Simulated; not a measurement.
## TlBr: optical spectrum from first principles

Wanted: where TlBr starts to absorb, how strongly, and its refractive index.

Main program and level: unnamed code; DFT, PBE, plane-wave PAW, default files, scalar-relativistic, independent-particle optical response without local fields.

## (1) The structure

It takes space group Pm-3m (No. 221, cubic). Conventional cell: a = 3.980 Å, b = 3.980 Å, c = 3.980 Å, α = 90.00°, β = 90.00°, γ = 90.00°. Tl has 8 Br at 3.45 Å nearest. Nearest to Br lie 8 Tl at 3.45 Å. Farther neighbours and most contacts between anions are not listed.

As a file:

```cif
data_structure
_symmetry_space_group_name_H-M 'P 1'
_symmetry_Int_Tables_number 1
_cell_length_a 3.9800
_cell_length_b 3.9800
_cell_length_c 3.9800
_cell_angle_alpha 90.000
_cell_angle_beta 90.000
_cell_angle_gamma 90.000
_cell_volume 63.04
loop_
_atom_site_label
_atom_site_type_symbol
_atom_site_fract_x
_atom_site_fract_y
_atom_site_fract_z
_atom_site_occupancy
Tl1 Tl 0.00000 0.00000 0.00000 1
Br2 Br 0.50000 0.50000 0.50000 1
```

## (2) Ground state and bands

The self-consistent density comes first; it also tells whether there is a gap, which decides the occupations and the need for a Drude term.

This step: DFT, PBE, plane-wave PAW, default files, scalar-relativistic, ground state.

Input file input.yaml:

```yaml
crystal:
  lattice:
    - [3.98, 0.0, 0.0]
    - [0.0, 3.98, 0.0]
    - [0.0, 0.0, 3.98]
  atoms:
    - { symbol: Tl, position: [0.0, 0.0, 0.0] }
    - { symbol: Br, position: [0.5, 0.5, 0.5] }
kpoints:
  mp_grid: { grid: [6, 6, 6] }
  band_path:
    path:
      - [[0.0, 0.0, 0.0], [0.0, 0.5, 0.0], [0.5, 0.5, 0.0], [0.0, 0.0, 0.0], [0.5, 0.5, 0.5], [0.0, 0.5, 0.0]]
      - [[0.5, 0.5, 0.0], [0.5, 0.5, 0.5]]
    npoints: 10
scf:
  occupations: { method: fermi_dirac, width: 0.05 }
  n_extra_bands: 6
hamiltonian:
  xc: pbe
  pseudopotentials: { kind: paw }
output:
  forces: true
  stress: true
  populations: true
  write_bands: true
  write_density: true
  write_potential: true
  elf: true
  volumetric_format: npy
```

Launch:

```
dft run input.yaml --threads 4 --pin off --max-ram 8192MiB --backend cpu --events-out ev --progress --plain --runs-dir out
```

Numbers of over 12 decimals in the logs are rounded to 6 here.

The program printed:

```text
scf.n_extra_bands = 6 over 10 filled bands (N_el = 20.0): the run solves 16 bands
Engine: dft, x86_64-unknown-linux-gnu
Pseudopotentials: kind: paw
Pseudopotential: Tl, paw, valence charge 13, recommended cutoff 420 eV (normal), Tl.paw
Pseudopotential: Br, paw, valence charge 7, recommended cutoff 420 eV (normal), Br.paw
Functional definition: PBE
  parameter kappa = 0.804
  parameter beta = 0.066725
  exchange = pbe_x(kappa = kappa, mu = beta*pi^2/3)
  correlation = pbe_c(beta = beta)
Crystal: 2 atoms, lattice volume = 63.045 Å³
Basis set: ecut = 420 eV, 1237 PW (Γ), exchange–correlation on 54×54×54 points (8 copies of the dense FFT grid, shifted against one another)
Bands: 16, of which v1, the nominal top of the filled ones, is band 10 counted from 1 (9 counted from 0)
Symmetry: 48 space group operations
Space group: Pm-3m (ITA 221), of the structure as read, at distance tolerance 4.0e-5 Å
k-points: 20 of 216
Non-local potential: Tl, projectors of the file, l = 0: 2, l = 1: 2, l = 2: 2, l = 3: 1
Non-local potential: Br, projectors of the file, l = 0: 2, l = 1: 2, l = 2: 2
PAW form: soft (Blöchl's): semilocal exchange-correlation on the pseudo side does not see the compensation charge
PAW one-centre angular grid: Tl, 590 points (default); XC on 64 Gauss nodes
PAW one-centre angular grid: Br, 110 points (default); XC on 64 Gauss nodes
Initial density: superposition of atomic densities (neutral atoms: chi_scale 0, normalization atom), corrected by the library's trained network
Initial wavefunctions: pseudopotential atomic-orbital guess
Functional: x = pbe(κ = 0.804, μ = 0.219515), c = pbe(β = 0.066725)
SCF iter   1: F=—  HF=-14228.993831 eV  |F-HF|=—  |Δ(HF+E_count)|=         —  Δρ=5.63e-4  dr2=2.67e-4  ethr=1.77e-3  ⟨swp⟩=7.2  Hψ=1812  notcnv=0  defer=1
preconditioner: auto → Resta (q_TF=auto, 2.253 Å⁻¹)  ε∞=3.0  [insulator: Δε(μ)=1.850 eV  Ē_g=14.781 eV  σ=0.050 eV  W_gap=1.00  n_scr=18 (ndim 8)  ℏωp=20.9 eV  f_vac=0.000  D(μ)=0.00/eV (n_scr^D=0)  ε∞_Penn≈3.0]
SCF iter   2: F=—  HF=-14228.993512 eV  |F-HF|=—  |Δ(HF+E_count)|=   3.19e-4  Δρ=6.13e-4  dr2=4.64e-4  ethr=1.34e-6  ⟨swp⟩=3.1  Hψ=823  notcnv=0  defer=3
SCF iter   3: F=—  HF=-14228.993444 eV  |F-HF|=—  |Δ(HF+E_count)|=   6.76e-5  Δρ=4.21e-4  dr2=2.20e-4  ethr=1.34e-6  ⟨swp⟩=1.0  Hψ=287  notcnv=0  defer=3
SCF iter   4: F=—  HF=-14228.993404 eV  |F-HF|=—  |Δ(HF+E_count)|=   4.02e-5  Δρ=2.61e-4  dr2=8.33e-5  ethr=1.10e-6  ⟨swp⟩=1.0  Hψ=287  notcnv=0  defer=3
SCF iter   5: F=—  HF=-14228.993399 eV  |F-HF|=—  |Δ(HF+E_count)|=   5.46e-6  Δρ=1.30e-4  dr2=7.62e-6  ethr=4.17e-7  ⟨swp⟩=2.0  Hψ=487  notcnv=0  defer=3
SCF iter   6: F=—  HF=-14228.993437 eV  |F-HF|=—  |Δ(HF+E_count)|=   3.89e-5  Δρ=2.84e-4  dr2=9.00e-5  ethr=3.81e-8  ⟨swp⟩=2.0  Hψ=488  notcnv=0  defer=3
SCF iter   7: F=—  HF=-14228.993418 eV  |F-HF|=—  |Δ(HF+E_count)|=   1.97e-5  Δρ=1.55e-4  dr2=2.75e-5  ethr=3.81e-8  ⟨swp⟩=2.0  Hψ=487  notcnv=0  defer=3
SCF iter   8: F=—  HF=-14228.993412 eV  |F-HF|=—  |Δ(HF+E_count)|=   6.01e-6  Δρ=7.87e-5  dr2=7.21e-6  ethr=3.81e-8  ⟨swp⟩=2.0  Hψ=478  notcnv=0  defer=3
SCF iter   9: F=—  HF=-14228.993410 eV  |F-HF|=—  |Δ(HF+E_count)|=   1.78e-6  Δρ=2.92e-5  dr2=1.00e-6  ethr=3.61e-8  ⟨swp⟩=1.9  Hψ=397  notcnv=0  defer=3
SCF iter  10: F=-14228.993410 eV  HF=-14228.993410 eV  |F-HF|=6.73e-11  |Δ(HF+E_count)|=   2.78e-7  Δρ=5.58e-7  dr2=2.46e-10  ethr=5.00e-10  ⟨swp⟩=10.7  Hψ=2265  notcnv=0
SCF 1 converged in 10 iterations: F = -14228.993410 eV  dr2 = 2.46e-10
  greatest PAW one-centre occupation: 0.967 electrons in one spin orbital (limit 2), on the Tl atom at site 0 (counted from 0), in its partial waves of l = 2
NSCF: frozen V_eff on 62 k-points
SCF converged after 10 iterations
Free energy (F): -14228.993410 eV
Harris-Foulkes:  -14228.993410 eV  (|F-HF|=6.73e-11)
Internal energy: -14228.993410 eV  (E = F + TS)
E sigma→0 (E₀):  -14228.993410 eV
Fermi energy:    6.084079 eV
--- Per-component energies (eV) ---
  E_band       = -41.554736
  E_kinetic    = 464.734646
  E_local      = -1221.574227  (includes V_loc(G=0)·N_el)
  E_nonlocal   = 388.124314
  E_hartree    = 426.825803
  E_xc         = -495.615948
  E_vxc        = -245.788638  (∫ρ·V_xc dr)
  E_paw        = -12408.537399  (= ΣΔE_a)
  E_vpaw       = -280.702132  (= ΣTr[D̂ρ^β])
  E_aug_tail   = 0.000033  (compensation charges beyond the density's cutoff)
  E_ewald      = -1382.950630
  E_smearing   = -0.000000  (= −TS)
  E_closure    = 0.000000  (closes the sum)
  Σ components = -14228.993410   (vs F -14228.993410, Δ=0.00e0)
--- Forces (eV/Å), atoms counted from 1 ---
  atom   1  Tl    -0.00000000     0.00000000     0.00000000
  atom   2  Br     0.00000000    -0.00000000     0.00000000
  max |Σ_I F_I| component: 1.18e-30 eV/Å
--- Stress (GPa, compression-positive) ---
        1.237048       0.000000       0.000000
        0.000000       1.237048       0.000000
        0.000000       0.000000       1.237048
  P = ⅓ Tr σ = 1.2370 GPa (12.370 kbar)
--- Band table (eV; the first three rows and the last of 20) ---
  k-point 0: bands = [... 6 lower, 0.5102, 3.8474, 3.8474, 3.8474, 12.1629, 12.1629, 12.3811, 12.3811, ... 2 higher]
  k-point 1: bands = [... 6 lower, 0.2798, 3.9622, 3.9622, 4.0070, 10.3597, 12.0084, 12.0084, 12.3344, ... 2 higher]
  k-point 2: bands = [... 6 lower, -0.1657, 4.2110, 4.2110, 4.5622, 8.1994, 11.2779, 11.2779, 12.7958, ... 2 higher]
  k-point 19: bands = [... 6 lower, 2.4094, 3.2302, 3.2302, 3.2302, 7.2950, 7.2950, 7.2950, 17.9626, ... 2 higher]
--- Löwdin populations: 2 sites ---
  site symbol       q [e]
     0     Tl     12.7897
     1     Br      7.1821
  spilling = 0.001412 (of n_electrons = 20.000000)
```

The job ended after 0.82 s (4 threads of Intel Xeon Platinum 8488C (Sapphire Rapids), shared host; peak memory 0.38 GiB).

Read-outs, printed or worked out from the files:

```
free energy                  : -14228.9934 eV
Fermi energy                 : 6.084 eV
gap by band count            : 1.855 eV
electrons                    : 20
symmetry operations          : 48
pressure                     : 1.237 GPa
gap on the k-mesh            : 1.855 eV
volume                       : 63.04 Å³
gap on the path              : 1.855 eV
least direct gap on the path : 1.855 eV
```

There is a gap, 1.86 eV on the path, so no carriers' term is needed. The cell is left with a pressure of 1.2 GPa, as it stands unrelaxed at this level.

The electronic bands at the labelled points (eV, zero at the Fermi level; v1 is the highest filled band, c1 the lowest empty one):

```tsv
point	v4	v3	v2	v1	c1	c2	c3	c4
Γ	-5.57	-2.24	-2.24	-2.24	6.08	6.08	6.30	6.30
halfway	-6.03	-2.00	-2.00	-1.85	3.15	5.56	5.56	6.46
X	-6.46	-1.74	-1.74	-0.93	0.93	4.84	4.84	7.08
halfway	-5.92	-3.03	-2.05	-1.70	2.46	4.18	5.46	7.74
M	-4.67	-3.86	-3.86	-1.65	3.94	3.94	6.46	6.76
halfway	-5.91	-3.12	-1.85	-1.30	2.69	4.51	5.56	7.71
Γ	-5.57	-2.24	-2.24	-2.24	6.08	6.08	6.30	6.30
halfway	-5.66	-2.78	-2.78	-1.50	3.52	3.52	3.98	9.05
R	-3.67	-2.85	-2.85	-2.85	1.21	1.21	1.21	11.88
halfway	-5.40	-3.00	-2.36	-2.33	2.55	2.71	4.90	8.83
X	-6.46	-1.74	-1.74	-0.93	0.93	4.84	4.84	7.08
jump to M	-4.67	-3.86	-3.86	-1.65	3.94	3.94	6.46	6.76
halfway	-4.26	-3.43	-3.43	-2.32	2.49	2.49	3.20	8.77
R	-3.67	-2.85	-2.85	-2.85	1.21	1.21	1.21	11.88
```

The electronic bands as a text plot (rows in eV, shown from -8.9 to 6.9 only):

```
    6.6 |+  +++        ++      +++++                      +
    5.9 |+++        +++  ++   ++++++                      +
    5.3 | + +++   ++       +++ ++   +                ++++
    4.6 |  +   +++++       ++++ +   +++             +   ++ +
    4.0 |           +++++++    +     ++++++        +  ++  + +
    3.3 |   +        ++  +    +         +  +      +  +     + +
    2.6 |    +      +     ++++           ++ +      +++      ++
    2.0 |     +   ++                       ++    +++  +       +
    1.3 |      + +                           +++++     ++      ++
    0.7 |       +                                        +
    0.0 |
   -0.7 |       **                                       *
   -1.3 |     **  *    **  *****    *****             ***
   -2.0 |**************  ***********     **          *********
   -2.7 |         ****   *    ***   *******************       ***
   -3.3 |           *** * ****                   ****       ****
   -4.0 |             ****                  ******        ** ****
   -4.6 |              **                  *      **      ***
   -5.3 |*           **  **      **      **         *
   -6.0 | ****    ***      ******  ******            **
   -6.6 |     ****                                     ***
   -7.3 |
   -7.9 |
   -8.6 |
         Γ      X      M          Γ            R        X|M     R
```

Valence density in the ac plane at fractional y = 0.000, with atoms of Tl within 0.2 Å of it. It is the smooth field of the valence electrons, not physical close to the nuclei.

Values in e/Å³, 14 rows by 14 columns, each cell a mean:
```
6.7 5.0 2.5 0.9 0.3 0.1 0.0 0.0 0.1 0.1 0.4 1.3 3.2 5.5
3.8 2.9 1.5 0.6 0.2 0.1 0.0 0.0 0.0 0.1 0.3 0.8 2.0 3.2
1.5 1.2 0.7 0.3 0.1 0.1 0.0 0.0 0.0 0.1 0.2 0.4 0.8 1.3
0.5 0.4 0.3 0.1 0.1 0.0 0.0 0.0 0.0 0.1 0.1 0.2 0.3 0.4
0.2 0.1 0.1 0.1 0.0 0.0 0.0 0.0 0.0 0.0 0.1 0.1 0.1 0.1
0.1 0.1 0.0 0.0 0.0 0.0 0.0 0.0 0.0 0.0 0.0 0.0 0.0 0.1
0.0 0.0 0.0 0.0 0.0 0.0 0.0 0.0 0.0 0.0 0.0 0.0 0.0 0.0
0.0 0.0 0.0 0.0 0.0 0.0 0.0 0.0 0.0 0.0 0.0 0.0 0.0 0.0
0.1 0.1 0.1 0.1 0.0 0.0 0.0 0.0 0.0 0.0 0.0 0.1 0.1 0.1
0.4 0.3 0.2 0.1 0.1 0.0 0.0 0.0 0.0 0.0 0.1 0.1 0.2 0.3
1.1 0.9 0.5 0.2 0.1 0.1 0.0 0.0 0.0 0.1 0.1 0.3 0.6 0.9
2.9 2.3 1.2 0.5 0.2 0.1 0.0 0.0 0.0 0.1 0.3 0.7 1.5 2.5
6.0 4.5 2.3 0.9 0.3 0.1 0.0 0.0 0.1 0.1 0.4 1.2 2.9 5.0
8.3 6.0 2.9 1.1 0.4 0.1 0.0 0.0 0.1 0.2 0.5 1.5 3.8 6.7
```
Atoms in or near the plane, at fractional coordinates: Tl at (0.00, 0.00).

ELF in the ac plane at fractional y = 0.000, with atoms of Tl within 0.2 Å of it. It is the smooth field of the valence electrons, not physical close to the nuclei.

Values, 14 rows by 14 columns, each cell a mean:
```
0.02 0.07 0.31 0.43 0.36 0.22 0.07 0.03 0.10 0.28 0.39 0.42 0.22 0.05
0.17 0.26 0.41 0.41 0.32 0.17 0.05 0.03 0.07 0.23 0.35 0.42 0.37 0.22
0.41 0.42 0.41 0.34 0.24 0.10 0.04 0.03 0.05 0.14 0.27 0.36 0.42 0.42
0.40 0.38 0.33 0.24 0.13 0.05 0.03 0.03 0.03 0.07 0.16 0.27 0.35 0.39
0.30 0.27 0.20 0.11 0.06 0.03 0.03 0.03 0.03 0.04 0.07 0.14 0.23 0.28
0.11 0.09 0.06 0.04 0.03 0.03 0.03 0.04 0.03 0.03 0.03 0.05 0.07 0.10
0.03 0.03 0.03 0.03 0.03 0.03 0.04 0.04 0.04 0.03 0.03 0.03 0.03 0.03
0.08 0.07 0.05 0.04 0.03 0.03 0.03 0.04 0.03 0.03 0.03 0.04 0.05 0.07
0.24 0.22 0.15 0.08 0.04 0.03 0.03 0.03 0.03 0.03 0.05 0.10 0.17 0.22
0.37 0.36 0.30 0.20 0.10 0.04 0.03 0.03 0.03 0.06 0.13 0.24 0.32 0.36
0.43 0.43 0.39 0.32 0.20 0.08 0.04 0.03 0.04 0.11 0.24 0.34 0.41 0.43
0.26 0.33 0.42 0.39 0.30 0.15 0.05 0.03 0.06 0.20 0.33 0.41 0.41 0.31
0.03 0.10 0.33 0.43 0.36 0.22 0.07 0.03 0.09 0.27 0.38 0.42 0.26 0.07
0.16 0.03 0.26 0.43 0.37 0.24 0.08 0.03 0.11 0.30 0.40 0.41 0.17 0.02
```
Atoms in or near the plane, at fractional coordinates: Tl at (0.00, 0.00).

(Part 1 of 2 ends here.)

[Logs are printed without paths, hosts, clocks, repeated set-up lines and the standing remarks that a program may print on its own settings, such as how far it seeks lower states.]

[Hosts, paths, dates, database ids (printed as entryN), source tags and the programs' standing remarks are cut or masked in the printed files.]
